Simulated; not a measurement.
# hypothetical Al4V: parallel and opposed starts

Does hypothetical Al4V prefer parallel or opposed moments?

Method: PBE; plane-wave spin-polarised DFT, collinear, default PAW files, relaxation of atoms and cell.

## (1) The structure

It takes space group Im-3m (No. 229, cubic). The conventional cell has a = 5.635 Å, b = 5.635 Å, c = 5.635 Å, α = 90.00°, β = 90.00°, γ = 90.00°. V has 8 Al at 2.44 Å nearest. Al has 2 V at 2.44 Å nearest. invented: MnGa4 (Im-3m) with V for Mn, Al for Ga. Farther neighbours are not listed.

Structure file:

```cif
data_structure
_symmetry_space_group_name_H-M 'P 1'
_symmetry_Int_Tables_number 1
_cell_length_a 4.8798
_cell_length_b 4.8798
_cell_length_c 4.8798
_cell_angle_alpha 109.471
_cell_angle_beta 109.471
_cell_angle_gamma 109.471
_cell_volume 89.45
loop_
_atom_site_label
_atom_site_type_symbol
_atom_site_fract_x
_atom_site_fract_y
_atom_site_fract_z
_atom_site_occupancy
V1 V 0.00000 0.00000 0.00000 1
Al2 Al 0.00000 0.00000 0.50000 1
Al3 Al 0.00000 0.50000 0.00000 1
Al4 Al 0.50000 0.00000 0.00000 1
Al5 Al 0.50000 0.50000 0.50000 1
```

## (2) A first, coarse relaxation

Lattice and positions are set free, within the symmetry that the program keeps.

File input.yaml:

```yaml
crystal:
  lattice:
    - [-2.817351, 2.817351, 2.817351]
    - [2.817351, -2.817351, 2.817351]
    - [2.817351, 2.817351, -2.817351]
  atoms:
    - { symbol: V, position: [0.0, 0.0, 0.0], spin: 1.5 }
    - { symbol: Al, position: [0.0, 0.0, 0.5] }
    - { symbol: Al, position: [0.0, 0.5, 0.0] }
    - { symbol: Al, position: [0.5, 0.0, 0.0] }
    - { symbol: Al, position: [0.5, 0.5, 0.5] }
magnetization:
  spin_polarized: true
kpoints:
  mp_grid: { grid: [8, 8, 8] }
hamiltonian:
  xc: pbe
scf:
  occupations: { method: fermi_dirac, width: 0.1 }
  lower_state_search: "off"
relax:
  adjacent_minimum: "off"
  f_tol: 0.05
  max_steps: 40
  cell: { stress_tol: 0.5 }
```

Command:

```sh
$ dft run input.yaml --threads 2 --pin off --max-ram 5120MiB --backend cpu --events-out ev --progress --plain --runs-dir out
```

Numbers of over 12 decimals in the logs are rounded to 6 here.

The program printed:

```text
Engine: dft, aarch64-unknown-linux-gnu
Pseudopotentials: kind: paw
Pseudopotential: V, paw, valence charge 13, recommended cutoff 420 eV (normal), V.paw
Pseudopotential: Al, paw, valence charge 3, recommended cutoff 420 eV (normal), Al.paw
Functional definition: PBE
  parameter kappa = 0.804
  parameter beta = 0.066725
  exchange = pbe_x(kappa = kappa, mu = beta*pi^2/3)
  correlation = pbe_c(beta = beta)
Crystal: 5 atoms, lattice volume = 89.451 Å³
Basis set: ecut = 420 eV, 1745 PW (Γ), exchange–correlation on 72×72×72 points (8 copies of the dense FFT grid, shifted against one another)
Bands: 19, of which v1, the nominal top of the filled ones, is band 13 counted from 1 (12 counted from 0)
Symmetry: 48 space group operations
Space group: Im-3m (ITA 229), of the structure as read, at distance tolerance 4.5e-5 Å
Magnetic group: BNS 229.140 (UNI 1642), of the structure as read, at distance tolerance 4.5e-5 Å
k-points: 29 of 512
Non-local potential: V, projectors of the file, l = 0: 3, l = 1: 2, l = 2: 3, l = 3: 1
Non-local potential: Al, projectors of the file, l = 0: 2, l = 1: 2, l = 2: 1
PAW form: soft (Blöchl's): semilocal exchange-correlation on the pseudo side does not see the compensation charge
PAW one-centre angular grid: V, 590 points (default); XC on 64 Gauss nodes
PAW one-centre angular grid: Al, 110 points (default); XC on 64 Gauss nodes
Initial density: superposition of atomic densities (chi_scale 0.1, normalization cell)
Starting moments: Σ|m| = 1.5 μB on 1 of 5 sites
Initial wavefunctions: pseudopotential atomic-orbital guess
Functional: x = pbe(κ = 0.804, μ = 0.219515), c = pbe(β = 0.066725)
SCF iter   1: F=—  HF=-5064.794074 eV  |F-HF|=—  |Δ(HF+E_count)|=         —  Δρ=7.61e-2 (↑4.22e-2 ↓7.61e-2)  dr2=2.85e1  dr2_m=3.76e-1  M=0.900 μB ∫|m|=1.134 μB  β_m=0.30  ethr=3.10e-3  ⟨swp⟩=6.6  Hψ=5958  notcnv=0
preconditioner: auto → Kerker (q_TF=auto, 2.206 Å⁻¹)  [metal: Δε(μ)=0.007 eV  Ē_g=5.927 eV  σ=0.100 eV  W_gap=0.02  n_scr=12 (ndim 8)  ℏωp=16.2 eV  f_vac=0.000  D(μ)=4.97/eV (n_scr^D=54)]
spin=Collinear: Kerker preconditioning applied to the charge; magnetization (m = ρ↑ − ρ↓) channel mixes plain (no charge-response kernel on spin).
SCF iter   2: F=—  HF=-5062.655281 eV  |F-HF|=—  |Δ(HF+E_count)|=    2.14e0  Δρ=5.31e-2 (↑5.31e-2 ↓1.83e-2)  dr2=3.45e0  dr2_m=3.98e-1  M=0.911 μB ∫|m|=1.054 μB  β_m=0.30  ethr=3.10e-3  ⟨swp⟩=3.1  Hψ=2918  notcnv=0  defer=27
SCF iter   3: F=—  HF=-5062.076316 eV  |F-HF|=—  |Δ(HF+E_count)|=   5.79e-1  Δρ=2.41e-2 (↑2.41e-2 ↓1.81e-2)  dr2=1.98e0  dr2_m=1.52e-1  M=0.931 μB ∫|m|=1.094 μB  β_m=0.30  ethr=3.10e-3  ⟨swp⟩=2.4  Hψ=2553  notcnv=0  defer=27
SCF iter   4: F=—  HF=-5061.527835 eV  |F-HF|=—  |Δ(HF+E_count)|=   5.48e-1  Δρ=1.74e-2 (↑3.01e-3 ↓1.74e-2)  dr2=2.45e-1  dr2_m=5.44e-2  M=0.937 μB ∫|m|=1.128 μB  β_m=1.00  ethr=3.10e-3  ⟨swp⟩=2.2  Hψ=2184  notcnv=0  defer=27
SCF iter   5: F=—  HF=-5061.487153 eV  |F-HF|=—  |Δ(HF+E_count)|=   4.07e-2  Δρ=5.26e-3 (↑5.26e-3 ↓2.27e-3)  dr2=6.33e-2  dr2_m=3.96e-3  M=0.917 μB ∫|m|=1.119 μB  β_m=0.30  ethr=9.79e-4  ⟨swp⟩=2.9  Hψ=2522  notcnv=0  defer=10
SCF iter   6: F=—  HF=-5061.486239 eV  |F-HF|=—  |Δ(HF+E_count)|=   9.14e-4  Δρ=3.08e-3 (↑9.11e-4 ↓3.08e-3)  dr2=1.74e-2  dr2_m=2.50e-3  M=0.909 μB ∫|m|=1.107 μB  β_m=0.30  ethr=2.53e-4  ⟨swp⟩=1.8  Hψ=1312  notcnv=0  defer=10
Mixer restart at iter 6: flushing history
spin-set hold released at iteration 6 (site moments contracting): the magnetisation degrees of freedom join the quasi-Newton model from the next iteration; the mixer history was flushed
SCF iter   7: F=—  HF=-5061.487191 eV  |F-HF|=—  |Δ(HF+E_count)|=   9.52e-4  Δρ=2.42e-3 (↑2.42e-3 ↓1.52e-3)  dr2=1.36e-3  dr2_m=3.03e-3  M=0.898 μB ∫|m|=1.088 μB  β_m=0.54  ethr=6.95e-5  ⟨swp⟩=1.5  Hψ=1182  notcnv=0  defer=10
[...]
iter 14 did not close the SCF: its close was put off for a magnetic moment that had not settled (scf_convergence_deferred on its scf_iter line)
SCF iter  14: F=-5061.492161 eV  HF=-5061.492161 eV  |F-HF|=1.80e-10  |Δ(HF+E_count)|=   2.59e-8  Δρ=1.41e-6 (↑9.51e-7 ↓1.41e-6)  dr2=1.37e-9  dr2_m=1.01e-9  M=0.786 μB ∫|m|=0.902 μB  β_m=0.98  ethr=9.36e-11  ⟨swp⟩=1.1  Hψ=2978  notcnv=0
SCF iter  15: F=-5061.492161 eV  HF=-5061.492161 eV  |F-HF|=2.46e-11  |Δ(HF+E_count)|=   2.26e-9  Δρ=1.99e-7 (↑1.99e-7 ↓8.76e-8)  dr2=5.10e-11  dr2_m=1.21e-11  M=0.786 μB ∫|m|=0.902 μB  ethr=5.46e-12  ⟨swp⟩=1.0  Hψ=2962  notcnv=0
SCF 1 converged in 15 iterations: F = -5061.492161 eV  dr2 = 5.10e-11
[...]
relax step   1: F+E_penalty+E_count = -5061.49216128 eV  Δ(F+E_penalty+E_count) = +0.000e0 eV  max|allowed force component| = 7.844e-30 eV/Å  Δτ_max = 0.0000 Å  P = +10.457 GPa  Ω = 89.451 Å³  (15 SCF iters, dr2 threshold 1.00e-7 eV, accepted)
[...]
relax step   2: F+E_penalty+E_count = -5061.79998785 eV  Δ(F+E_penalty+E_count) = -3.078e-1 eV  max|allowed force component| = 1.145e-30 eV/Å  Δτ_max = 0.0000 Å  P = +1.220 GPa  Ω = 98.504 Å³  energy of the carried Pulay correction = -3.257e-3 eV  (10 SCF iters, dr2 threshold 5.00e-7 eV, accepted)
[...]
relax step   4: F+E_penalty+E_count = -5061.81128753 eV  Δ(F+E_penalty+E_count) = -6.029e-3 eV  max|allowed force component| = 3.062e-30 eV/Å  Δτ_max = 0.0000 Å  P = +0.248 GPa  Ω = 99.837 Å³  stress off target by 2.48e-1 GPa  SCF on the basis re-selected at this cell (its energy is not comparable with the rows above)  (5 SCF iters)
basis re-selected at this cell: Δ(F+E_penalty+E_count) = -6.029e-3 eV, ΔP = +0.081 GPa vs the last step (what re-selecting the basis moved, of the pressure what is left beyond the Pulay correction that the steps carried, after the strain that the cell walked since its last selection, with what the two solves' SCF thresholds leave and, on support functions, any second-order correction that the steps lacked; it is no m [...]
SCF converged after 5 iterations
Magnetization: 0.7560 μB (12.8780 up, 12.1220 down)
Absolute magnetization: 0.8900 μB (∫|ρ↑−ρ↓|, with the PAW one-centre terms)
Spin contamination: 0.0188 ħ² per cell (⟨S²⟩ above its minimum at these occupations)
Per-site moments (μB) at R_I (Å): [(0.519832, 1.043996), (0.00721945, 1.043996), (0.00721945, 1.043996), (0.00721945, 1.043996), (0.00721945, 1.043996)]
Free energy (F): -5061.811288 eV
Harris-Foulkes:  -5061.811288 eV  (|F-HF|=9.09e-10)
Internal energy: -5061.661807 eV  (E = F + TS)
E sigma→0 (E₀):  -5061.736547 eV
Entropy (-TS):   -0.149480 eV (-29.896 meV/atom)
Fermi energy:    5.927507 eV
--- Per-component energies (eV) ---
  E_band       = -241.599419
  E_kinetic    = 421.953928
  E_local      = -1927.955536  (includes V_loc(G=0)·N_el)
  E_nonlocal   = -1.190631
  E_hartree    = 878.208742
  E_xc         = -285.751065
  E_vxc        = -276.251221  (∫ρ·V_xc dr)
  E_paw        = -2983.574258  (= ΣΔE_a)
  E_vpaw       = -214.573806  (= ΣTr[D̂ρ^β])
  E_aug_tail   = 0.000257  (compensation charges beyond the density's cutoff)
  E_ewald      = -1163.353245
  E_smearing   = -0.149480  (= −TS)
  E_closure    = -0.000000  (closes the sum)
  Σ components = -5061.811288   (vs F -5061.811288, Δ=0.00e0)
--- Forces (eV/Å), atoms counted from 1 ---
  atom   1  V     -0.00000000     0.00000000     0.00000000
  atom   2  Al     0.00000000     0.00000000    -0.00000000
  atom   3  Al     0.00000000    -0.00000000     0.00000000
  atom   4  Al     0.00000000    -0.00000000    -0.00000000
  atom   5  Al     0.00000000     0.00000000     0.00000000
  max |Σ_I F_I| component: 4.68e-31 eV/Å
--- Stress (GPa, compression-positive) ---
        0.248253      -0.000000       0.000000
       -0.000000       0.248253      -0.000000
       -0.000000      -0.000000       0.248253
  P = ⅓ Tr σ = 0.2483 GPa (2.483 kbar)
--- Relaxed structure (3 steps of the walk, 3 accepted, 1 SCFs on fresh bases) ---
  F+E_penalty+E_count = -5061.81128753 eV   max|allowed force component| = 3.062e-30 eV/Å   (the final SCF, on the basis selected at the relaxed cell)
  cell:  # Å, volume = 99.8374 Å³
    - [-2.922432, 2.922432, 2.922432]
    - [2.922432, -2.922432, 2.922432]
    - [2.922432, 2.922432, -2.922432]
  atoms:
    - { symbol: V, position: [0, 0, 0] }
    - { symbol: Al, position: [0.0, 0.0, 0.5] }
    - { symbol: Al, position: [0.0, 0.5, 0.0] }
    - { symbol: Al, position: [0.5, 0.0, 0.0] }
    - { symbol: Al, position: [0.5, 0.5, 0.5] }
```

Wall time 13 s (2 threads of Arm Neoverse V2, shared host); peak memory 0.41 GiB.

Relaxation path:

```tsv
step	energy less that of the first step (eV)	largest force component (eV/Å)	pressure (GPa)	volume (Å³)
1	0.0000	0.0000	10.46	89.45
2	-0.3078	0.0000	1.22	98.50
3	-0.3131	0.0000	0.17	99.84
4*	-0.3191	0.0000	0.25	99.84
```

Relaxation steps marked * repeat the geometry before them on a plane-wave basis chosen anew for their cell, so energy and pressure can jump there.

Forces are held to the 48 operations that the run works with; a distortion that breaks them can't arise in this run.

```tsv
conventional cell, symmetrised	before	after	change
a (Å)	5.635	5.845	+3.7 %
b (Å)	5.635	5.845	+3.7 %
c (Å)	5.635	5.845	+3.7 %
volume (Å³/atom)	17.89	19.97	+11.6 %
```

The relaxed structure:

```xyz
5
Lattice="-2.9224 2.9224 2.9224 2.9224 -2.9224 2.9224 2.9224 2.9224 -2.9224" Properties=species:S:1:pos:R:3 pbc="T T T"
V     0.0000    0.0000    0.0000
Al    1.4612    1.4612   -1.4612
Al    1.4612   -1.4612    1.4612
Al   -1.4612    1.4612    1.4612
Al    1.4612    1.4612    1.4612
```

The relaxation ends with a pressure of 0.25 GPa.

## (3) Relaxing the structure

This relaxation starts from the cell in which the run before ended, with a plane-wave basis chosen for that cell.

input.yaml, the sections that differ from step 2:

```yaml
crystal:
  lattice:
    - [-2.92243194, 2.92243194, 2.92243194]
    - [2.92243194, -2.92243194, 2.92243194]
    - [2.92243194, 2.92243194, -2.92243194]
  atoms:
    - { symbol: V, position: [0.0, 0.0, 0.0], spin: 1.5 }
    - { symbol: Al, position: [0.0, 0.0, 0.5] }
    - { symbol: Al, position: [0.0, 0.5, 0.0] }
    - { symbol: Al, position: [0.5, 0.0, 0.0] }
    - { symbol: Al, position: [0.5, 0.5, 0.5] }
kpoints:
  mp_grid: { grid: [12, 12, 12] }
relax:
  adjacent_minimum: "off"
  f_tol: 0.01
  max_steps: 60
  cell: {}
# magnetization, hamiltonian, scf: as in step 2
```

The program printed:

```text
[...]
Crystal: 5 atoms, lattice volume = 99.837 Å³
Basis set: ecut = 420 eV, 1961 PW (Γ), exchange–correlation on 72×72×72 points (8 copies of the dense FFT grid, shifted against one another)
Bands: 19, of which v1, the nominal top of the filled ones, is band 13 counted from 1 (12 counted from 0)
Symmetry: 48 space group operations
[...]
k-points: 72 of 1728
[...]
Starting moments: Σ|m| = 1.5 μB on 1 of 5 sites
[...]
SCF iter   1: F=—  HF=-5064.666756 eV  |F-HF|=—  |Δ(HF+E_count)|=         —  Δρ=6.47e-2 (↑3.90e-2 ↓6.47e-2)  dr2=2.56e1  dr2_m=2.63e-1  M=0.964 μB ∫|m|=1.286 μB  β_m=0.30  ethr=3.10e-3  ⟨swp⟩=6.5  Hψ=14854  notcnv=0
[...]
SCF iter  16: F=-5061.809787 eV  HF=-5061.809787 eV  |F-HF|=3.26e-10  |Δ(HF+E_count)|=  4.27e-10  Δρ=3.42e-7 (↑3.42e-7 ↓1.83e-7)  dr2=3.61e-10  dr2_m=1.05e-11  M=0.735 μB ∫|m|=0.863 μB  ethr=3.33e-11  ⟨swp⟩=1.2  Hψ=7398  notcnv=0
SCF 1 converged in 16 iterations: F = -5061.809787 eV  dr2 = 3.61e-10
[...]
relax step   1: F+E_penalty+E_count = -5061.80978707 eV  Δ(F+E_penalty+E_count) = +0.000e0 eV  max|allowed force component| = 1.543e-30 eV/Å  Δτ_max = 0.0000 Å  P = +0.240 GPa  Ω = 99.837 Å³  (16 SCF iters, dr2 threshold 1.00e-7 eV, accepted)
[...]
relax step   2: F+E_penalty+E_count = -5061.80992296 eV  Δ(F+E_penalty+E_count) = -1.359e-4 eV  max|allowed force component| = 1.343e-30 eV/Å  Δτ_max = 0.0000 Å  P = -0.019 GPa  Ω = 100.183 Å³  energy of the carried Pulay correction = -1.021e-4 eV  (9 SCF iters, dr2 threshold 1.44e-7 eV, accepted)
[...]
relax step   3: F+E_penalty+E_count = -5061.81001787 eV  Δ(F+E_penalty+E_count) = -9.491e-5 eV  max|allowed force component| = 1.408e-30 eV/Å  Δτ_max = 0.0000 Å  P = -0.018 GPa  Ω = 100.183 Å³  stress off target by 1.76e-2 GPa  SCF on the basis re-selected at this cell (its energy is not comparable with the rows above)  (5 SCF iters)
[...]
SCF converged after 5 iterations
Magnetization: 0.7344 μB (12.8672 up, 12.1328 down)
Absolute magnetization: 0.8635 μB (∫|ρ↑−ρ↓|, with the PAW one-centre terms)
[...]
Per-site moments (μB) at R_I (Å): [(0.505111, 1.045199), (0.00707815, 1.045199), (0.00707815, 1.045199), (0.00707815, 1.045199), (0.00707815, 1.045199)]
Free energy (F): -5061.810018 eV
[...]
Internal energy: -5061.657425 eV  (E = F + TS)
E sigma→0 (E₀):  -5061.733722 eV
Entropy (-TS):   -0.152593 eV (-30.519 meV/atom)
Fermi energy:    5.894567 eV
[...]
--- Stress (GPa, compression-positive) ---
       -0.017604       0.000000      -0.000000
        0.000000      -0.017604       0.000000
        0.000000       0.000000      -0.017604
  P = ⅓ Tr σ = -0.0176 GPa (-0.176 kbar)
--- Relaxed structure (2 steps of the walk, 2 accepted, 1 SCFs on fresh bases) ---
[...]
cell:  # Å, volume = 100.1828 Å³
    - [-2.925798, 2.925798, 2.925798]
    - [2.925798, -2.925798, 2.925798]
    - [2.925798, 2.925798, -2.925798]
  atoms:
    - { symbol: V, position: [0, 0, 0] }
    - { symbol: Al, position: [0.0, 0.0, 0.5] }
    - { symbol: Al, position: [0.0, 0.5, 0.0] }
    - { symbol: Al, position: [0.5, 0.0, 0.0] }
    - { symbol: Al, position: [0.5, 0.5, 0.5] }
```

The job ended after 24 s (2 threads; peak memory 0.51 GiB; 48 s of CPU time).

The steps of the relaxation:

```tsv
step	energy less that of the first step (eV)	largest force component (eV/Å)	pressure (GPa)	volume (Å³)
1	0.0000	0.0000	0.24	99.84
2	-0.0001	0.0000	-0.02	100.18
3*	-0.0002	0.0000	-0.02	100.18
```

Relaxation steps marked * repeat the geometry before them on a plane-wave basis chosen anew for their cell, so energy and pressure can jump there.

The run keeps the 48 symmetry operations that it works with, so distortions that break them were not tested.

```tsv
conventional cell, symmetrised	before	after	change
a (Å)	5.845	5.852	+0.1 %
b (Å)	5.845	5.852	+0.1 %
c (Å)	5.845	5.852	+0.1 %
volume (Å³/atom)	19.97	20.04	+0.3 %
```

The relaxed structure:

```xyz
5
Lattice="-2.9258 2.9258 2.9258 2.9258 -2.9258 2.9258 2.9258 2.9258 -2.9258" Properties=species:S:1:pos:R:3 pbc="T T T"
V     0.0000    0.0000    0.0000
Al    1.4629    1.4629   -1.4629
Al    1.4629   -1.4629    1.4629
Al   -1.4629    1.4629    1.4629
Al    1.4629    1.4629    1.4629
```

The cell grew by 0.3 % in volume.

## (4) Run 1 (ferro +)

The density is converged from the given moments; the state reached depends on that start.

All moments start parallel, the simplest order.

input.yaml, the sections that differ from step 3:

```yaml
crystal:
  lattice:
    - [-2.92579798, 2.92579798, 2.92579798]
    - [2.92579798, -2.92579798, 2.92579798]
    - [2.92579798, 2.92579798, -2.92579798]
  atoms:
    - { symbol: V, position: [0.0, 0.0, 0.0], spin: 1.5 }
    - { symbol: Al, position: [0.0, 0.0, 0.5] }
    - { symbol: Al, position: [0.0, 0.5, 0.0] }
    - { symbol: Al, position: [0.5, 0.0, 0.0] }
    - { symbol: Al, position: [0.5, 0.5, 0.5] }
checkpoint:
  write: ground.run
  compress: false
  write_wavefunctions: false
  write_every: 100000
# magnetization, kpoints, hamiltonian, scf: as in step 3
# relax: removed
```

The program printed:

```text
[...]
Crystal: 5 atoms, lattice volume = 100.183 Å³
Basis set: ecut = 420 eV, 1961 PW (Γ)
Bands: 19, of which v1, the nominal top of the filled ones, is band 13 counted from 1 (12 counted from 0)
Symmetry: 48 space group operations
[...]
k-points: 72 of 1728
[...]
Starting moments: Σ|m| = 1.5 μB on 1 of 5 sites
[...]
SCF iter   1: F=—  HF=-5064.654743 eV  |F-HF|=—  |Δ(HF+E_count)|=         —  Δρ=6.44e-2 (↑3.89e-2 ↓6.44e-2)  dr2=2.56e1  dr2_m=2.60e-1  M=0.965 μB ∫|m|=1.291 μB  β_m=0.30  ethr=3.10e-3  ⟨swp⟩=6.5  Hψ=14869  notcnv=0
[...]
SCF iter  17: F=-5061.810008 eV  HF=-5061.810008 eV  |F-HF|=2.46e-11  |Δ(HF+E_count)|=   4.07e-9  Δρ=1.45e-7 (↑1.45e-7 ↓1.34e-7)  dr2=6.20e-11  dr2_m=6.54e-12  M=0.734 μB ∫|m|=0.863 μB  ethr=2.34e-11  ⟨swp⟩=1.0  Hψ=7336  notcnv=0
SCF 1 converged in 17 iterations: F = -5061.810008 eV  dr2 = 6.20e-11
[...]
SCF converged after 17 iterations
Magnetization: 0.7344 μB (12.8672 up, 12.1328 down)
Absolute magnetization: 0.8635 μB (∫|ρ↑−ρ↓|, with the PAW one-centre terms)
[...]
Per-site moments (μB) at R_I (Å): [(0.505127, 1.045199), (0.00707787, 1.045199), (0.00707787, 1.045199), (0.00707787, 1.045199), (0.00707787, 1.045199)]
Free energy (F): -5061.810008 eV
[...]
Internal energy: -5061.657415 eV  (E = F + TS)
E sigma→0 (E₀):  -5061.733711 eV
Entropy (-TS):   -0.152593 eV (-30.519 meV/atom)
Fermi energy:    5.894586 eV
[...]
```

It took 12 s on 2 threads; peak memory 0.48 GiB; 23 s of CPU time.

Site moment by atom:

```tsv
atom	site moment (μB)
V1	0.505
Al2	0.007
Al3	0.007
Al4	0.007
Al5	0.007
```

The run ends ferromagnetic, with moments up to 0.505 μB.

(Part 1 of 2 ends here.)

[Logs and program files are shortened in this print: banners, set-up blocks, solver, clock and traceback lines can be left out without a mark of their own.]

[Logs are printed without paths, hosts, clocks, repeated set-up lines and the standing remarks that a program may print on its own settings, such as how far it seeks lower states.]

[Hosts, paths, dates, database ids (printed as entryN), source tags and the programs' standing remarks are cut or masked in the printed files.]

[Where a cell is said to come from a database of computed structures, the database is the Materials Project.]
